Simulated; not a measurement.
# Ge (Germanium, Fd-3m): a volume series of phonon spectra, part 2 of 4

Wanted: mode Grüneisen parameters of Germanium and a free-energy fit over volumes.

What experiment has found for this phase:
- volume expansion coefficient 16.2 1e-6/K, heat capacity C_P per formula unit 23.3 J/mol/K and bulk modulus 78 GPa near room temperature (given in “High-Throughput Prediction of Finite-Temperature Properties using the Quasi-Harmonic Approximation”, 2016, arXiv:1603.06924)

DFT LDA, scalar-relativistic, plane waves, PAW; PAW set soft_1.

So far. Step 2 (A first coarse run): The start is under -1.2 GPa at this level and looks like a metal on this mesh. Step 4 (Tight relaxation): The residual pressure is 0.0089 GPa, small enough for phonons.

## (5) Lattice dynamics at this volume, V/V0 1

Phonons at this volume give one point of F(V, T); meshes stay fixed along the series.

The input, input.yaml:

```yaml
crystal:
  lattice:
    - [0.0, 2.8107112836, 2.8107112836]
    - [2.8107112836, 0.0, 2.8107112836]
    - [2.8107112836, 2.8107112836, 0.0]
  atoms:
    - { symbol: Ge, position: [0.0, 0.0, 0.0] }
    - { symbol: Ge, position: [0.25, 0.25, 0.25] }
kpoints:
  mp_grid: { grid: [16, 16, 16] }
hamiltonian:
  xc: lda
  pseudopotentials: { kind: paw, paw: { folder: soft_1 }, xc_functional: pbe }
scf:
  occupations: { method: methfessel_paxton, width: 0.2 }
  lower_state_search: "off"
output:
  eigenvalues: true
phonons:
  method: dfpt
  qmesh: [4, 4, 4]
  temperatures: { t_max: 1000, t_step: 50 }
  qpath:
    path:
      - [[0.0, 0.0, 0.0], [0.5, 0.0, 0.5], [0.625, 0.25, 0.625]]
      - [[0.375, 0.375, 0.75], [0.0, 0.0, 0.0], [0.5, 0.5, 0.5], [0.5, 0.25, 0.75], [0.5, 0.0, 0.5]]
    npoints: 10
```

Started as:

```bash
$ dft run input.yaml --threads 8 --pin off --max-ram 16384MiB --backend cpu --events-out ev --progress --plain --runs-dir out
```

Numbers of over 12 decimals in the logs are rounded to 6 here.

The log of the run:

```text
[...]
Crystal: 2 atoms, lattice volume = 44.410 Å³
Basis set: ecut = 420 eV, 893 PW (Γ), exchange–correlation on 64×64×64 points (8 copies of the dense FFT grid, shifted against one another)
Bands: 18, of which v1, the nominal top of the filled ones, is band 14 counted from 1 (13 counted from 0)
Symmetry: 48 space group operations
k-points: 145 of 4096
[...]
SCF iter   1: F=—  HF=-8431.592239 eV  |F-HF|=—  |Δ(HF+E_count)|=         —  Δρ=3.55e-2  dr2=5.12e-1  ethr=3.10e-3  ⟨swp⟩=5.1  Hψ=11938  notcnv=0
[...]
SCF iter   8: F=-8431.454710 eV  HF=-8431.454710 eV  |F-HF|=0.00e0  |Δ(HF+E_count)|=   4.27e-9  S|Δr|=    0.00e0  Δρ=1.46e-7  dr2=3.85e-12  ethr=1.00e-12  ⟨swp⟩=4.3  Hψ=14030  notcnv=0
SCF 1 converged in 8 iterations: F = -8431.454710 eV  dr2 = 3.85e-12
[...]
NSCF: frozen V_eff on 145 k-points
[...]
DFPT response loops at q = (0, 0, 0) (fractional): preconditioner auto → Kerker (q_TF=auto, 2.526 Å⁻¹) (partly filled bands, converged f_vac=0.055); β = 1.00, the filter's whole step (`scf.mixing.beta` (0.50) is not read by the response loops under this deck's `scf.mixing.preconditioner`; to damp them name `kerker` or `kerker_dos`, under which they read `scf.mixing.beta`, and type it under 1.00, their step now; both keys bind the ground state too); Broyden in place of MSR1
[...]
SCF converged after 8 iterations
[...]
Free energy (F): -8431.454710 eV
[...]
Internal energy: -8431.454861 eV  (E = F + TS)
E sigma→0 (E₀):  -8431.454747 eV
Entropy (-TS):   0.000151 eV (0.076 meV/atom)
Fermi energy:    8.513963 eV
[...]
--- Band table (eV; the first three rows and the last of 145) ---
  k-point 0: bands = [... 10 lower, -4.4756, 8.4767, 8.4857, 8.4857, 8.4857, 11.0223, 11.0223, 11.0223]
  k-point 1: bands = [... 10 lower, -4.4270, 7.3258, 8.3846, 8.3846, 9.2972, 11.1563, 11.1563, 11.2282]
  k-point 2: bands = [... 10 lower, -4.2822, 6.0843, 8.1418, 8.1418, 9.4869, 11.4796, 11.4796, 11.9583]
  k-point 144: bands = [... 10 lower, -0.4227, -0.4227, 4.4782, 4.4782, 12.8043, 12.8043, 13.1488, 13.1488]
--- Phonons (Γ-DFPT): 1 representative perturbation + reference (Σ response iterations 3) ---
  ASR residual: 1.089e-4 → 0.000e0 eV/Å²; symmetrization residual: 3.224e-12 eV/Å²
  ASR residual per site (eV/Å²): 1.09e-4 1.09e-4
  Γ frequencies (cm⁻¹): 0.00 0.00 0.00 289.44 289.44 289.44
--- Phonons (arbitrary-q DFPT): 8 irreducible q on the 4×4×4 mesh ---
  q = [0.0000, 0.0000, 0.0000] (star 1, of the zone-centre solve; hermiticity 3.02e-14, symmetrization 2.76e-13): -0.00 0.00 0.00 289.44 289.44 289.44
  q = [0.0000, 0.0000, 0.2500] (star 8, 1 solved perturbation on 2176 of 4096 k-point pairs; hermiticity 1.20e-7, symmetrization 1.11e-12): 51.49 51.49 132.24 278.55 283.63 283.63
[...]
q = [0.0000, 0.2500, 0.2500] (star 6, 2 solved perturbations in 1808 linear systems a pass and spin channel, the states on 1160 of 4096 k-point pairs; hermiticity 5.11e-8, symmetrization 6.24e-13): 68.79 68.79 135.69 271.39 271.39 283.71
[...]
sum rule: each row above includes the acoustic sum rule's correction from the zone centre's row sums; it moved no ω² by more than (0.64 cm⁻¹)²
  mesh force constants: q→R imaginary residual 2.11e-18; ASR residual 1.089e-4 → 0.000e0 eV/Å²; symmetrization residual 5.329e-15 eV/Å²
  interpolated dispersion: 62 rows × 6 modes
  density of states and harmonic sums: on the 20×20×20 q-mesh, interpolated from the force constants of a 4×4×4 supercell (no non-analytic term)
  largest difference from the sums on the solved wave vectors: F 1.10e-2 eV, S 1.50e-5 and C_V 4.01e-6 eV/K
  zero-point energy: 0.069857 eV/cell   skipped modes (ω ≤ 0): 3   left out of the sums: 6.25e-5 of the cell's modes: C_V's classical limit lies that fraction below 3 k_B per atom; for a crystal, a wire or a layer, F and S can be off by more, and a phonons.interpolated_qmesh denser along its periods is the remedy for the sampling
```

Run time: 3 min. Hardware: 8 threads of Arm Neoverse V2, shared host; peak memory 7.2 GiB; 23 min of CPU time.

This step gave:

* Γ frequencies: 0, 0, 0, 289.4, 289.4, 289.4 cm⁻¹ (negative: imaginary)
* lowest frequency on the path: 0 cm⁻¹
* zero-point energy: 0.06986 eV/cell
* point group: m-3m
* highest frequency: 290.4 cm⁻¹
* Debye temperature from the second moment: 383 K

No LO-TO term. Phonon branches along the path, in cm⁻¹:

```
    point  branch 1  branch 2  branch 3  branch 4  branch 5  branch 6
        Γ         0         0         0       289       289       289
  halfway        69        69       136       271       271       284
        X        74        74       235       235       267       267
  halfway        78        85       226       226       266       270
        U        83       103       206       212       266       276
jump to K        83       103       206       212       266       276
  halfway        60        90       135       265       280       282
        Γ         0         0         0       289       289       289
  halfway        52        52       132       278       284       284
        L        59        59       217       237       281       281
  halfway        80        97       190       223       272       278
        W       106       106       201       201       269       269
  halfway        89        89       219       219       269       269
        X        74        74       235       235       267       267
```

The phonon branches as a text plot (rows in cm⁻¹):

```
    284 |*******           ***************************
    272 |    *****  ************ *           *      *************
    260 |        ***    ***     *             *
    248 |           *          *               **
    236 |            **      **                  ****          **
    224 |           *  **   *                        ***      *
    212 |                ***                    ****    *   **
    200 |         **                           *    **   ***
    188 |                  *                          ***
    175 |        *          *                 *
    163 |       *            **
    151 |                      *             *
    139 |      *                *
    127 |                                   *
    115 |    **                  *
    103 |                *******           *          *******
     91 |              **       * **                 * **    *
     79 |   *   ***************  *        *         * *       ***
     67 |      *               *    *             ****
     54 |  * **                 ****     *  *******
     42 |   *                     ***      *
     30 | **                        **  ***
     18 | *                          *  *
      6 |*                            **
         Γ           X  U|K            Γ         L        W     X
```

Tetrahedra on 20 20 20, mean over bins of 5 cm⁻¹. Table of phonon density of states by wavenumber; read off at these points:

```
wavenumber (cm⁻¹)  phonon density of states (1/cm⁻¹/cell)
                2                                  1.0e-5
               12                                  2.1e-4
               22                                  8.9e-4
               32                                 0.00213
               42                                 0.00424
               52                                 0.00875
               62                                  0.0305
               72                                  0.0369
               78                                  0.0515
               82                                  0.0474
               92                                  0.0355
              102                                  0.0412
              112                                 0.00204
              122                                 0.00268
              132                                 0.00346
              142                                 0.00454
              152                                 0.00609
              162                                 0.00835
              172                                  0.0119
              182                                  0.0189
              188                                  0.0279
              192                                  0.0188
              202                                 0.00935
              212                                  0.0150
              222                                  0.0179
              232                                  0.0185
              242                                  0.0149
              252                                  0.0126
              262                                  0.0113
              272                                   0.105
              278                                   0.126
              282                                  0.0871
              292                                  2.8e-4
```

Harmonic. Thermo, by row:

```
T (K)  F_vib (meV/atom)  S (J/mol-atom/K)  C_V (J/mol-atom/K)
    0             34.93                 0                   0
   50             34.36             3.568               6.632
  100              30.7             10.62                14.2
  150             23.42             17.33                18.7
  200             12.92             23.06               21.02
  250             -0.32              27.9               22.29
  300            -15.88             32.04               23.05
  350            -33.43             35.63               23.52
  400            -52.73             38.79               23.84
  450            -73.58             41.61               24.07
  500            -95.82             44.16               24.23
  550            -119.3             46.47               24.35
  600            -143.9              48.6               24.44
  650            -169.7             50.56               24.52
  700            -196.3             52.38               24.57
  750            -223.9             54.07               24.62
  800            -252.3             55.66               24.66
  850            -281.6             57.16               24.69
  900            -311.6             58.57               24.72
  950            -342.3             59.91               24.74
 1000            -373.6             61.18               24.76
```

Phonopy on the run's constants, 17x17x17 mesh, Gaussian sigma 2.3 cm⁻¹. Table of modes, Ge by wavenumber; read off at these points:

wavenumber (cm⁻¹), modes, Ge (1/cm⁻¹/cell) and a bar:
```
    -10.0      0.000 
      0.0      0.000 
     10.0      0.000 
     20.0      0.001 
     30.0      0.003 #
     40.0      0.003 #
     50.0      0.007 ##
     60.0      0.027 #######
     70.0      0.032 ########
     76.3      0.052 #############
     80.0      0.042 ###########
     90.0      0.031 ########
    100.0      0.037 #########
    104.4      0.040 ##########
    110.0      0.007 ##
    120.0      0.002 
    130.0      0.003 #
    140.0      0.004 #
    150.0      0.005 #
    160.0      0.007 ##
    170.0      0.010 ##
    180.0      0.018 ####
    188.7      0.025 ######
    190.0      0.024 ######
    200.0      0.011 ###
    210.0      0.012 ###
    220.0      0.013 ###
    230.0      0.013 ###
    234.9      0.025 ######
    240.0      0.012 ###
    250.0      0.011 ###
    260.0      0.012 ###
    270.0      0.105 ##########################
    280.0      0.120 ##############################
    290.0      0.012 ###
    300.0      0.000
```

No LO-TO term. Modes at Γ:

```
mode  frequency (cm⁻¹)  symmetry
   1               0.0       T1u
   2               0.0       T1u
   3               0.0       T1u
   4             289.4       T2g
   5             289.4       T2g
   6             289.4       T2g
```

Displacements in mode 6 (289.4 cm⁻¹), the largest set to 1:
```
Ge1 -1.00 -0.15 -0.38
Ge2  1.00  0.15  0.38
```

No mode is imaginary beyond numerical noise at the solved wavevectors.

## (6) Single point at a scaled cell, V/V0 1.015

Symmetry fixes every atom, so a single point at the scaled cell gives the energy and pressure of this member.

input.yaml, the sections that differ from step 5:

```yaml
crystal:
  lattice:
    - [0.0, 2.824695152, 2.824695152]
    - [2.824695152, 0.0, 2.824695152]
    - [2.824695152, 2.824695152, 0.0]
  atoms:
    - { symbol: Ge, position: [0.0, 0.0, 0.0] }
    - { symbol: Ge, position: [0.25, 0.25, 0.25] }
output:
  forces: true
  stress: true
  eigenvalues: true
# kpoints, hamiltonian, scf: as in step 5
# phonons: removed
```

The log of the run:

```text
[...]
Crystal: 2 atoms, lattice volume = 45.076 Å³
Basis set: ecut = 420 eV, 893 PW (Γ)
Bands: 18, of which v1, the nominal top of the filled ones, is band 14 counted from 1 (13 counted from 0)
Symmetry: 48 space group operations
[...]
k-points: 145 of 4096
[...]
SCF iter   1: F=—  HF=-8431.585881 eV  |F-HF|=—  |Δ(HF+E_count)|=         —  Δρ=3.48e-2  dr2=4.99e-1  ethr=3.10e-3  ⟨swp⟩=5.1  Hψ=11780  notcnv=0
[...]
SCF iter   7: F=-8431.452575 eV  HF=-8431.452575 eV  |F-HF|=1.07e-8  |Δ(HF+E_count)|=   3.13e-7  S|Δr|=    0.00e0  Δρ=4.61e-6  dr2=4.17e-9  ethr=3.57e-10  ⟨swp⟩=3.0  Hψ=9866  notcnv=0
SCF 1 converged in 7 iterations: F = -8431.452575 eV  dr2 = 4.17e-9
[...]
SCF converged after 7 iterations
[...]
Free energy (F): -8431.452575 eV
[...]
Internal energy: -8431.452664 eV  (E = F + TS)
E sigma→0 (E₀):  -8431.452597 eV
Entropy (-TS):   0.000089 eV (0.045 meV/atom)
Fermi energy:    8.294994 eV
[...]
--- Stress (GPa, compression-positive) ---
       -1.019709      -0.000000      -0.000000
        0.000000      -1.019709       0.000000
        0.000000      -0.000000      -1.019709
  P = ⅓ Tr σ = -1.0197 GPa (-10.197 kbar)
--- Band table (eV; the first three rows and the last of 145) ---
  k-point 0: bands = [... 10 lower, -4.5600, 8.1417, 8.2868, 8.2868, 8.2868, 10.8170, 10.8170, 10.8170]
  k-point 1: bands = [... 10 lower, -4.5121, 7.0806, 8.1878, 8.1878, 9.0200, 10.9483, 10.9483, 11.0132]
  k-point 2: bands = [... 10 lower, -4.3693, 5.8637, 7.9497, 7.9497, 9.2214, 11.2661, 11.2661, 11.7125]
  k-point 144: bands = [... 10 lower, -0.5695, -0.5695, 4.3508, 4.3508, 12.5448, 12.5448, 12.9394, 12.9394]
```

It took 1.3 s on 8 threads; peak memory 0.41 GiB.

This step gave:

| Property | Result |
| --- | --- |
| pressure | -1.020 GPa |
| volume per atom | 22.54 Å³/atom |

The run ends at a pressure of -1.02 GPa.

## (7) Lattice dynamics at this volume, V/V0 1.015

The same q-mesh and k-mesh are kept at every volume, so that much of their error can cancel in the differences.

input.yaml: that of step 6 with these lines changed.

```diff
@@ -17,4 +17,11 @@
 output:
-  forces: true
-  stress: true
   eigenvalues: true
+phonons:
+  method: dfpt
+  qmesh: [4, 4, 4]
+  temperatures: { t_max: 1000, t_step: 50 }
+  qpath:
+    path:
+      - [[0.0, 0.0, 0.0], [0.5, 0.0, 0.5], [0.625, 0.25, 0.625]]
+      - [[0.375, 0.375, 0.75], [0.0, 0.0, 0.0], [0.5, 0.5, 0.5], [0.5, 0.25, 0.75], [0.5, 0.0, 0.5]]
+    npoints: 10
```

The log of the run:

```text
[...]
Crystal: 2 atoms, lattice volume = 45.076 Å³
Basis set: ecut = 420 eV, 893 PW (Γ), exchange–correlation on 64×64×64 points (8 copies of the dense FFT grid, shifted against one another)
Bands: 18, of which v1, the nominal top of the filled ones, is band 14 counted from 1 (13 counted from 0)
Symmetry: 48 space group operations
k-points: 145 of 4096
[...]
k-point 144: bands = [... 10 lower, -0.5695, -0.5695, 4.3508, 4.3508, 12.5448, 12.5448, 12.9394, 12.9394]
[...]
ASR residual: 1.126e-4 → 0.000e0 eV/Å²; symmetrization residual: 8.257e-12 eV/Å²
  ASR residual per site (eV/Å²): 1.13e-4 1.13e-4
  Γ frequencies (cm⁻¹): 0.00 0.00 0.00 283.53 283.53 283.53
--- Phonons (arbitrary-q DFPT): 8 irreducible q on the 4×4×4 mesh ---
[...]
interpolated dispersion: 62 rows × 6 modes
[...]
[key lines of the parts left out:]
SCF converged after 8 iterations
Free energy (F): -8431.452576 eV
Fermi energy:    8.295003 eV
```

The job ended after 3 min (8 threads; peak memory 7.2 GiB).

No LO-TO term. The phonon branches at the labelled points (cm⁻¹):

```
    point  branch 1  branch 2  branch 3  branch 4  branch 5  branch 6
        Γ         0         0         0       284       284       284
  halfway        69        69       133       266       266       279
        X        75        75       231       231       261       261
  halfway        79        86       222       222       260       264
        U        84       103       202       208       260       270
jump to K        84       103       202       208       260       270
  halfway        60        89       132       260       274       276
        Γ         0         0         0       284       284       284
  halfway        52        52       130       274       278       278
        L        60        60       215       231       276       276
  halfway        80        97       187       218       267       272
        W       106       106       197       197       263       263
  halfway        90        90       215       215       263       263
        X        75        75       231       231       261       261
```

The phonon branches as a text plot (rows in cm⁻¹):

```
    279 |*******            **************************
    267 |    *****    ********** *           *      ***********
    255 |        ***********    *             *                **
    243 |           *          *               **
    232 |            **      **                  ****          **
    220 |           *  **   *                    *   ***      *
    208 |                ***                    * **    *   **
    196 |         **                           *    **   ***
    184 |                  *                          ***
    172 |        *          *                 *
    160 |       *            **
    148 |                      *             *
    137 |      *                *
    125 |                                   *
    113 |    **            **    *
    101 |                **  ***           *          *******
     89 |              *****    * **                 * *     **
     77 |   *   *********   ***  *        *         ***        **
     65 |    ***               **   *          ******
     53 |  *                     ***     *  ***
     42 |   *                     ***     **
     30 | **                        **  **
     18 | *                          *  *
      6 |*                            **
         Γ           X  U|K            Γ         L        W     X
```

No mode is imaginary beyond numerical noise at the solved wavevectors. The highest zone-centre mode (no LO–TO term) moved by -2.0 % for a volume change of +1.5 %.

## (8) A cell at another volume, V/V0 0.985

Symmetry fixes every atom, so a single point at the scaled cell gives the energy and pressure of this member.

The cell differs from the one that the last finished run ended in (a 3.995 → 3.955 Å, b 3.995 → 3.955 Å, c 3.995 → 3.955 Å).

input.yaml, the sections that differ from step 7:

```yaml
crystal:
  lattice:
    - [0.0, 2.7965868679, 2.7965868679]
    - [2.7965868679, 0.0, 2.7965868679]
    - [2.7965868679, 2.7965868679, 0.0]
  atoms:
    - { symbol: Ge, position: [0.0, 0.0, 0.0] }
    - { symbol: Ge, position: [0.25, 0.25, 0.25] }
output:
  forces: true
  stress: true
  eigenvalues: true
# kpoints, hamiltonian, scf: as in step 7
# phonons: removed
```

The log of the run:

```text
[...]
Crystal: 2 atoms, lattice volume = 43.744 Å³
Basis set: ecut = 420 eV, 869 PW (Γ)
Bands: 18, of which v1, the nominal top of the filled ones, is band 14 counted from 1 (13 counted from 0)
Symmetry: 48 space group operations
[...]
k-points: 145 of 4096
[...]
--- Band table (eV; the first three rows and the last of 145) ---
  k-point 0: bands = [... 10 lower, -4.3887, 8.6911, 8.6911, 8.6911, 8.8214, 11.2337, 11.2337, 11.2337]
  k-point 1: bands = [... 10 lower, -4.3394, 7.5734, 8.5875, 8.5875, 9.5869, 11.3703, 11.3703, 11.4500]
  k-point 2: bands = [... 10 lower, -4.1925, 6.3089, 8.3398, 8.3398, 9.7611, 11.6992, 11.6992, 12.2132]
  k-point 144: bands = [... 10 lower, -0.2717, -0.2717, 4.6096, 4.6096, 13.0709, 13.0709, 13.3642, 13.3642]
[key lines of the parts left out:]
SCF converged after 8 iterations
Free energy (F): -8431.452377 eV
Fermi energy:    8.743139 eV
P = ⅓ Tr σ = 1.1308 GPa (11.308 kbar)
```

Elapsed: 0.85 s, on 8 threads; peak memory 0.41 GiB.

The run ends at a pressure of 1.13 GPa.

(Part 2 of 4 ends here.)

[Logs are printed without paths, hosts, clocks, repeated set-up lines and the standing remarks that a program may print on its own settings, such as how far it seeks lower states.]

[Hosts, paths, dates, database ids (printed as entryN), source tags and the programs' standing remarks are cut or masked in the printed files.]

[A step with changed settings may run another functional than the one named; its input shows which.]

[Pressures of single members of a volume series are the stress at the run's cutoff; with an incomplete basis they can lie off −dE/dV of the same runs, and they are not shown converged.]
